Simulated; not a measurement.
# H_i (antibonding, by P) (−1) in a 54-atom cell of BP (F-43m)

One charge state (−1) of a hydrogen interstitial in BP (F-43m), run in a cell of 54 host atoms with 1 H put in.

Calculated with an electronic-structure code; plane-wave PAW DFT, r2SCAN and HSE06; relaxation and single points of a defect supercell at fixed charge in a uniform background.

## 1. Starting point

The cell holds 55 atoms: 27 B, 27 P and 1 H. Its edges and angles: a = 9.623 Å, b = 9.623 Å, c = 9.623 Å, α = 60.0°, β = 60.0°, γ = 60.0°. It derives from BP (space group F-43m). Nearest the centre at fractional (0.189, 0.523, 0.523): H55 at 0.00 Å, P10 at 1.43 Å, B17 at 2.01 Å, B29 at 2.01 Å, B33 at 2.01 Å, P46 at 2.20 Å, P8 at 2.20 Å, P4 at 2.20 Å. The cell carries charge −1.

Structure file:

```xyz
55
Lattice="0.0000 6.8046 6.8046 6.8046 0.0000 6.8046 6.8046 6.8046 0.0000" Properties=species:S:1:pos:R:3 pbc="T T T"
B     0.0000    0.0000    0.0000
P     3.4023    3.4023    3.4023
B     2.2682    2.2682    0.0000
P     5.6705    5.6705    3.4023
B     4.5364    4.5364    0.0000
P     7.9386    7.9386    3.4023
B     2.2682    0.0000    2.2682
P     5.6705    3.4023    5.6705
B     4.5364    2.2682    2.2682
P     7.9386    5.6705    5.6705
B     6.8046    4.5364    2.2682
P    10.2068    7.9386    5.6705
B     4.5364    0.0000    4.5364
P     7.9386    3.4023    7.9386
B     6.8046    2.2682    4.5364
P    10.2068    5.6705    7.9386
B     9.0727    4.5364    4.5364
P    12.4750    7.9386    7.9386
B     0.0000    2.2682    2.2682
P     3.4023    5.6705    5.6705
B     2.2682    4.5364    2.2682
P     5.6705    7.9386    5.6705
B     4.5364    6.8046    2.2682
P     7.9386   10.2068    5.6705
B     2.2682    2.2682    4.5364
P     5.6705    5.6705    7.9386
B     4.5364    4.5364    4.5364
P     7.9386    7.9386    7.9386
B     6.8046    6.8046    4.5364
P    10.2068   10.2068    7.9386
B     4.5364    2.2682    6.8046
P     7.9386    5.6705   10.2068
B     6.8046    4.5364    6.8046
P    10.2068    7.9386   10.2068
B     9.0727    6.8046    6.8046
P    12.4750   10.2068   10.2068
B     0.0000    4.5364    4.5364
P     3.4023    7.9386    7.9386
B     2.2682    6.8046    4.5364
P     5.6705   10.2068    7.9386
B     4.5364    9.0727    4.5364
P     7.9386   12.4750    7.9386
B     2.2682    4.5364    6.8046
P     5.6705    7.9386   10.2068
B     4.5364    6.8046    6.8046
P     7.9386   10.2068   10.2068
B     6.8046    9.0727    6.8046
P    10.2068   12.4750   10.2068
B     4.5364    4.5364    9.0727
P     7.9386    7.9386   12.4750
B     6.8046    6.8046    9.0727
P    10.2068   10.2068   12.4750
B     9.0727    9.0727    9.0727
P    12.4750   12.4750   12.4750
H     7.1123    4.8441    4.8441
```

Screening for the image-charge correction: ε∞ = 9.31, ε0 = 9.42, computed on the host (DFPT, PBEsol, on the r2SCAN cell), and a cell off the functional's own equilibrium shifts the ionic part.

The cell's shortest repeat is 9.6 Å.

## 2. Relaxing the atoms, r2SCAN

Each atom starts 0.05 Å or so off its site in a random direction: a symmetric start keeps its symmetry, and would miss off-centre moves and Jahn–Teller distortions. Forces are taken on a 2×2×2 shifted mesh. The cell holds 1 electron more than the neutral one, with a uniform background that keeps it neutral on the whole.

The input, qm1.relax/input.yaml:

```yaml
crystal:
  lattice:
    - [0.0, 2.26818541, 2.26818541]
    - [2.26818541, 0.0, 2.26818541]
    - [2.26818541, 2.26818541, 0.0]
  atoms:
    - { symbol: B, position: [0.0, 0.0, 0.0] }
    - { symbol: P, position: [0.75, 0.75, 0.75] }
  supercell: [3, 3, 3]
  defects:
    - { interstitial: { symbol: H, position: [0.189277, 0.522611, 0.522611] } }
total_charge: -1
basis:
  ecutwfc: 500
  xc_grid: 2
hamiltonian:
  xc: r2scan
  pseudopotentials: { kind: paw, paw: { folder: soft_1 } }
kpoints:
  mp_grid: { grid: [2, 2, 2], shift: [0.5, 0.5, 0.5] }
scf:
  occupations: { method: fixed }
  max_iter: 80
output:
  forces: true
  charged_corrections:
    epsilon: 9.31
    static_epsilon: 9.42
    defect_position: [0.189277, 0.522611, 0.522611]
relax:
  f_tol: 0.02
  max_steps: 60
  random_displacement: { amplitude: 0.05, seed: 8336 }
checkpoint:
  write: "../qm1.relax.run"
  compress: false
  write_wavefunctions: true
  write_every: 100000
```

Command:

```console
$ dft run input.yaml --threads 4 --pin off --max-ram 14131MiB --backend cpu --events-out ev --progress --plain --runs-dir out
```

Numbers of over 12 decimals in the logs are rounded to 6 here.

Output:

```text
[... repeated set-up lines and file paths are left out, and long positions are rounded to six places ...]
Engine: dft, aarch64-unknown-linux-gnu
Pseudopotentials: kind: paw
Pseudopotential: B, paw, valence charge 3, recommended cutoff 500 eV (meta_gga), soft_1/B.paw
Pseudopotential: P, paw, valence charge 5, recommended cutoff 500 eV (meta_gga), soft_1/P.paw
Pseudopotential: H, paw, valence charge 1, recommended cutoff 500 eV (meta_gga), soft_1/H.paw
Functional definition: r2SCAN
  parameter k0 = 0.174
  parameter k1 = 0.065
  parameter a1 = 4.9479
  exchange = r2scan_x(k0 = k0, k1 = k1, a1 = a1)
  correlation = r2scan_c
Crystal: 55 atoms, lattice volume = 630.129 Å³
Basis set: ecut = 500 eV, 16049 PW (Γ), exchange–correlation on 144×144×144 points (8 copies of the dense FFT grid, shifted against one another)
Bands: 164, of which v1, the nominal top of the filled ones, is band 109 counted from 1 (108 counted from 0)
Symmetry: 1 space group operations
k-points: 4 of 8 (time reversal used)
Non-local potential: B, projectors of the file, l = 0: 2, l = 1: 2, l = 2: 1
Non-local potential: P, projectors of the file, l = 0: 2, l = 1: 2, l = 2: 1
Non-local potential: H, projectors of the file, l = 0: 2, l = 1: 1
PAW form: soft (Blöchl's): semilocal exchange-correlation on the pseudo side does not see the compensation charge
PAW frozen core: B, regenerated for the run's functional (the file was generated under x = pbe(κ = 0.804, μ = 0.219515), c = pbe(β = 0.066725))
PAW frozen core: P, regenerated for the run's functional (the file was generated under x = pbe(κ = 0.804, μ = 0.219515), c = pbe(β = 0.066725))
PAW one-centre angular grid: B, 302 points (default); XC on 223 of its mesh's 2233 points in the sphere
PAW one-centre angular grid: P, 302 points (default); XC on 160 Gauss nodes
PAW one-centre angular grid: H, 302 points (default); XC on 160 Gauss nodes
Initial density: superposition of atomic densities (chi_scale 0.1, normalization cell, long waves kept (reshape's long-wave potential 0.01 eV rms))
Initial wavefunctions: pseudopotential atomic-orbital guess
Functional: x = r2scan, c = r2scan; τ floored in thin density (d = 2e-4 eV/Å³)
SCF iter   1: F=—  HF=-24762.273650 eV  |F-HF|=—  |Δ(HF+E_count)|=         —  Δρ=8.73e-2  dr2=5.24e1  dr2_τ=5.92e0  ethr=3.10e-3  ⟨swp⟩=5.8  Hψ=2346  notcnv=0  defer=201
preconditioner: auto → Resta (q_TF=auto, 2.286 Å⁻¹)  ε∞=4.5  [insulator: Δε(μ)=1.401 eV  Ē_g=11.736 eV  n_scr=136 (ndim 8)  ℏωp=21.8 eV  f_vac=0.000  ε∞_Penn≈4.5]
SCF iter   2: F=—  HF=-24752.654794 eV  |F-HF|=—  |Δ(HF+E_count)|=    9.62e0  Δρ=4.30e-2  dr2=1.11e1  dr2_τ=2.50e-1  ethr=3.10e-3  ⟨swp⟩=3.0  Hψ=1171  notcnv=0  defer=205
SCF iter   3: F=—  HF=-24751.585848 eV  |F-HF|=—  |Δ(HF+E_count)|=    1.07e0  Δρ=8.68e-3  dr2=5.06e-1  dr2_τ=1.62e-2  ethr=3.10e-3  ⟨swp⟩=3.0  Hψ=932  notcnv=0  defer=193
SCF iter   4: F=—  HF=-24751.607994 eV  |F-HF|=—  |Δ(HF+E_count)|=   2.21e-2  Δρ=1.48e-3  dr2=1.21e-2  dr2_τ=7.29e-4  ethr=2.32e-4  ⟨swp⟩=3.0  Hψ=915  notcnv=0  defer=210
SCF iter   5: F=—  HF=-24751.611624 eV  |F-HF|=—  |Δ(HF+E_count)|=   3.63e-3  Δρ=4.47e-4  dr2=2.88e-3  dr2_τ=9.11e-5  ethr=5.53e-6  ⟨swp⟩=4.0  Hψ=1380  notcnv=0  defer=212
SCF iter   6: F=—  HF=-24751.611203 eV  |F-HF|=—  |Δ(HF+E_count)|=   4.21e-4  Δρ=9.11e-5  dr2=5.05e-5  dr2_τ=3.33e-6  ethr=1.32e-6  ⟨swp⟩=3.0  Hψ=707  notcnv=0  defer=212
SCF iter   7: F=-24751.611217 eV  HF=-24751.611218 eV  |F-HF|=8.87e-7  |Δ(HF+E_count)|=   1.48e-5  Δρ=1.89e-5  dr2=2.30e-6  dr2_τ=1.42e-7  ethr=4.59e-9  ⟨swp⟩=6.0  Hψ=2199  notcnv=0
SCF 1 converged in 7 iterations: F = -24751.611217 eV  dr2 = 2.30e-6
  greatest PAW one-centre occupation: 0.766 electrons in one spin orbital (limit 2), on the P atom at site 7 (counted from 0), in its partial waves of l = 0
relax step   1: F+E_penalty+E_count = -24751.61121720 eV  Δ(F+E_penalty+E_count) = +0.000e0 eV  max|allowed force component| = 1.962e0 eV/Å  Δτ_max = 0.0000 Å  (7 SCF iters, dr2 threshold 1.00e-5 eV, accepted)
[... the SCF cycles and remarks between the steps are left out from here to the last step ...]
relax step   2: F+E_penalty+E_count = -24753.29400642 eV  Δ(F+E_penalty+E_count) = -1.683e0 eV  max|allowed force component| = 1.282e0 eV/Å  Δτ_max = 0.1959 Å  (5 SCF iters, dr2 threshold 1.00e-4 eV, accepted)
relax step   3: F+E_penalty+E_count = -24753.81502558 eV  Δ(F+E_penalty+E_count) = -5.210e-1 eV  max|allowed force component| = 2.291e-1 eV/Å  Δτ_max = 0.2000 Å  (5 SCF iters, dr2 threshold 1.00e-4 eV, accepted)
relax step   4: F+E_penalty+E_count = -24753.85386334 eV  Δ(F+E_penalty+E_count) = -3.884e-2 eV  max|allowed force component| = 5.846e-2 eV/Å  Δτ_max = 0.1336 Å  (5 SCF iters, dr2 threshold 3.28e-6 eV, accepted)
relax step   5: F+E_penalty+E_count = -24753.85445017 eV  Δ(F+E_penalty+E_count) = -5.868e-4 eV  max|allowed force component| = 3.519e-2 eV/Å  Δτ_max = 0.0113 Å  (5 SCF iters, accepted)
SCF iter   1: F=—  HF=-24753.855120 eV  |F-HF|=—  |Δ(HF+E_count)|=         —  Δρ=3.32e-4  dr2=5.95e-4  dr2_τ=2.87e-4  ethr=3.32e-6  ⟨swp⟩=5.0  Hψ=1315  notcnv=0  defer=212
SCF iter   2: F=—  HF=-24753.855223 eV  |F-HF|=—  |Δ(HF+E_count)|=   1.03e-4  Δρ=1.89e-4  dr2=1.53e-4  dr2_τ=1.31e-6  ethr=2.73e-7  ⟨swp⟩=2.0  Hψ=850  notcnv=0  defer=212
SCF iter   3: F=—  HF=-24753.855220 eV  |F-HF|=—  |Δ(HF+E_count)|=   2.94e-6  Δρ=2.31e-5  dr2=2.54e-6  dr2_τ=1.72e-7  ethr=7.02e-8  ⟨swp⟩=2.0  Hψ=766  notcnv=0  defer=212
SCF iter   4: F=—  HF=-24753.855013 eV  |F-HF|=—  |Δ(HF+E_count)|=   2.07e-4  Δρ=5.60e-6  dr2=1.31e-7  dr2_τ=5.89e-9  ethr=1.17e-9  ⟨swp⟩=2.0  Hψ=894  notcnv=0  defer=211
SCF iter   5: F=-24753.855013 eV  HF=-24753.855013 eV  |F-HF|=2.24e-9  |Δ(HF+E_count)|=   9.32e-8  Δρ=1.13e-6  dr2=7.14e-9  dr2_τ=5.65e-10  ethr=4.59e-11  ⟨swp⟩=5.0  Hψ=1881  notcnv=0
SCF 6 converged in 5 iterations: F = -24753.855013 eV  dr2 = 7.14e-9
relax step   6: F+E_penalty+E_count = -24753.85501274 eV  Δ(F+E_penalty+E_count) = -5.626e-4 eV  max|allowed force component| = 1.270e-2 eV/Å  Δτ_max = 0.0099 Å  (5 SCF iters, accepted)
NSCF: frozen V_eff on 4 k-points
the band table was solved once a step of the walk had ended and its energy, with any forces and stress, was formed, with the checks that follow a solve (3878 applications of the Hamiltonian). They found nothing against the state; [...]
iter 1 solved again at ethr=3.29e-12 eV; its pass at ethr=3.10e-3 eV (dr2=7.18e-9 eV) is discarded
SCF iter   1: F=—  HF=-24753.855013 eV  |F-HF|=—  |Δ(HF+E_count)|=         —  Δρ=1.13e-6  dr2=7.16e-9  dr2_τ=5.66e-10  ethr=3.29e-12  ⟨swp⟩=1.0  Hψ=1828  notcnv=0
SCF iter   2: F=-24753.855013 eV  HF=-24753.855013 eV  |F-HF|=1.67e-9  |Δ(HF+E_count)|=   2.42e-9  Δρ=6.65e-7  dr2=1.98e-9  dr2_τ=4.77e-11  ethr=3.29e-12  ⟨swp⟩=3.0  Hψ=1294  notcnv=0
SCF 7 converged in 2 iterations: F = -24753.855013 eV  dr2 = 1.98e-9
NSCF: frozen V_eff on 4 k-points
the band table was solved once a step of the walk had ended and its energy, with any forces and stress, was formed, with the checks that follow a solve (2436 applications of the Hamiltonian). They found nothing against the state; [...]
SCF converged after 2 iterations
Free energy (F): -24753.855013 eV
Harris-Foulkes:  -24753.855013 eV  (|F-HF|=1.67e-9)
Internal energy: -24753.855013 eV  (E = F + TS)
E sigma→0 (E₀):  -24753.855013 eV
Fermi energy:    9.691553 eV
--- Per-component energies (eV) ---
  E_band       = 528.526398
  E_kinetic    = 3296.644070
  E_local      = -1635.197208  (includes V_loc(G=0)·N_el)
  E_nonlocal   = 1052.092862
  E_hartree    = 466.195571
  E_xc         = -2763.121617
  E_vxc        = -2975.122471  (∫ρ·V_xc dr)
  E_paw        = -17433.125107  (= ΣΔE_a)
  E_vpaw       = -277.577563  (= ΣTr[D̂ρ^β])
  E_aug_tail   = -0.000070  (compensation charges beyond the density's cutoff)
  E_vtau       = 135.295638  (kinetic-family band-sum trace: ∫τ·v_τ [+ j·A + Jᵃ·Aᵃ] dr)
  E_ewald      = -7734.392834
  E_core_change = -2.950681  (= ΣΔE_core)
  E_smearing   = -0.000000  (= −TS)
  E_closure    = 0.000000  (closes the sum)
  E_deformation_potential = -16.295632  (in the stress; not in F)
  Σ components = -24753.855013   (vs F -24753.855013, Δ=0.00e0)
--- Forces (eV/Å), atoms counted from 1 ---
  atom   1  B      0.00394537     0.00355295     0.00518008
  atom   2  P     -0.00452502    -0.00408141    -0.00659685
  [... 1 atom left out ...]
  atom   4  P     -0.00050217     0.00190330    -0.00049561
  [... 3 atoms left out ...]
  atom   8  P      0.00085400     0.00056702     0.00108862
  [... 1 atom left out ...]
  atom  10  P     -0.00196209    -0.00253340    -0.00205570
  atom  11  B      0.00984815     0.00898551     0.00531903
  [... 3 atoms left out ...]
  atom  15  B      0.01214765     0.00290891     0.01256836
  [... 1 atom left out ...]
  atom  17  B      0.00689066    -0.00049188     0.00561135
  [... 11 atoms left out ...]
  atom  29  B      0.00230979     0.00503619     0.00367020
  [... 3 atoms left out ...]
  atom  33  B      0.00469724    -0.00006136     0.00724042
  [... 12 atoms left out ...]
  atom  46  P      0.00091805     0.00050031     0.00078538
  [... 8 atoms left out ...]
  atom  55  H     -0.01063630    -0.00737086    -0.01117586
  max |Σ_I F_I| component: 7.26e-3 eV/Å
--- Charged-cell corrections in eV (Makov–Payne, q = -1.000 e, ε = 9.420) ---
  F (periodic)     = -24753.855013  (uncorrected; the corrections below are reported, never added to it)
  E_corr1          = +0.257494  (monopole, q²α_M/2εL)
  F Makov-Payne    = -24753.597519  (F + E_corr1; no measured alignment; for a localised charge, not one spread in a band: unchecked)
  no potential alignment in this run, which stands beside a crystal: run the host's input off dft write-host-input, and read the two finished runs by dft place-levels (neither reads a slab, a wire or a sheet, whose cell leaves a vacuum)
--- Band table (eV) ---
  k-point 0: bands = ["-6.9668", "-5.9399", "-5.3388", "-5.2465", [... 156 left out ...] "15.6958", "15.6961", "16.4047", "16.7874"]
  k-point 1: bands = ["-6.6193", "-6.2749", "-5.9249", "-5.6174", [... 156 left out ...] "15.7007", "15.7735", "15.8418", "15.8524"]
  [... further k-points left out ...]
--- Relaxed structure (6 steps of the walk, 6 accepted, 0 SCFs on fresh bases) ---
  F+E_penalty+E_count = -24753.85501274 eV   max|allowed force component| = 1.270e-2 eV/Å
  atoms:
    - { symbol: B, position: [0.000833, 0.000967, 0.000507] }
    - { symbol: P, position: [0.251230, 0.250576, 0.250098] }
    [... 1 atom left out ...]
    - { symbol: P, position: [0.248767, 0.256329, 0.581949] }
    [... 3 atoms left out ...]
    - { symbol: P, position: [0.248774, 0.582407, 0.255857] }
    [... 1 atom left out ...]
    - { symbol: P, position: [0.248633, 0.582265, 0.581814] }
    - { symbol: B, position: [-0.001191, 0.332450, 0.669002] }
    [... 3 atoms left out ...]
    - { symbol: B, position: [-0.001190, 0.669439, 0.331995] }
    [... 1 atom left out ...]
    - { symbol: B, position: [-0.001282, 0.669350, 0.668933] }
    [... 11 atoms left out ...]
    - { symbol: B, position: [0.335729, 0.332355, 0.668918] }
    [... 3 atoms left out ...]
    - { symbol: B, position: [0.335748, 0.669355, 0.331900] }
    [... 12 atoms left out ...]
    - { symbol: P, position: [0.922670, 0.582410, 0.581957] }
    [... 8 atoms left out ...]
    - { symbol: H, position: [0.167087, 0.500839, 0.500243] }
```

Wall time 2.1 min (4 threads of Arm Neoverse V2, shared host); peak memory 3 GiB; 8.3 min of CPU time.

Step by step:

```
step  energy less that of the first step (eV)  largest force component (eV/Å)
   1                                   0.0000                          1.9617
   2                                  -1.6828                          1.2818
   3                                  -2.2038                          0.2291
   4                                  -2.2426                          0.0585
   5                                  -2.2432                          0.0352
   6                                  -2.2438                          0.0127
```

The atoms that moved most (Å, from the sites as typed, ahead of the random displacement, the mean shift of all atoms taken out):

```
atom      dx      dy      dz  length
 H55  -0.303  -0.304  -0.303   0.526
  P4   0.031  -0.019   0.031   0.047
  P8   0.030   0.031  -0.019   0.047
 P46  -0.019   0.031   0.030   0.047
 P10  -0.021  -0.021  -0.021   0.036
 B29   0.006   0.031   0.006   0.032
 B17   0.031   0.006   0.005   0.032
 B33   0.005   0.006   0.031   0.032
```

The largest force component ends at 0.0127 eV/Å, within the tolerance of 0.02 eV/Å. The energy fell by 2.24 eV, counted from the randomly displaced start.

Neighbours of H55 at the end:

| atom | distance (Å) |
| --- | --- |
| P8 | 1.920 |
| P46 | 1.920 |
| P4 | 1.921 |
| P10 | 1.921 |
| B15 | 2.290 |
| B27 | 2.291 |
| B11 | 2.291 |
| B33 | 2.294 |
| B17 | 2.294 |
| B29 | 2.295 |

(Part 1 of 2 ends here.)

[Logs are printed without paths, hosts, clocks, repeated set-up lines and the standing remarks that a program may print on its own settings, such as how far it seeks lower states.]

[Hosts, paths, dates, database ids (printed as entryN), source tags and the programs' standing remarks are cut or masked in the printed files.]

[A defect's name tells the site on which it was built; relaxed atoms can leave that site.]

[For some hosts the program warned that the k-mesh of the response run may be too coarse for force constants and the static dielectric constant; such warnings are not shown here.]
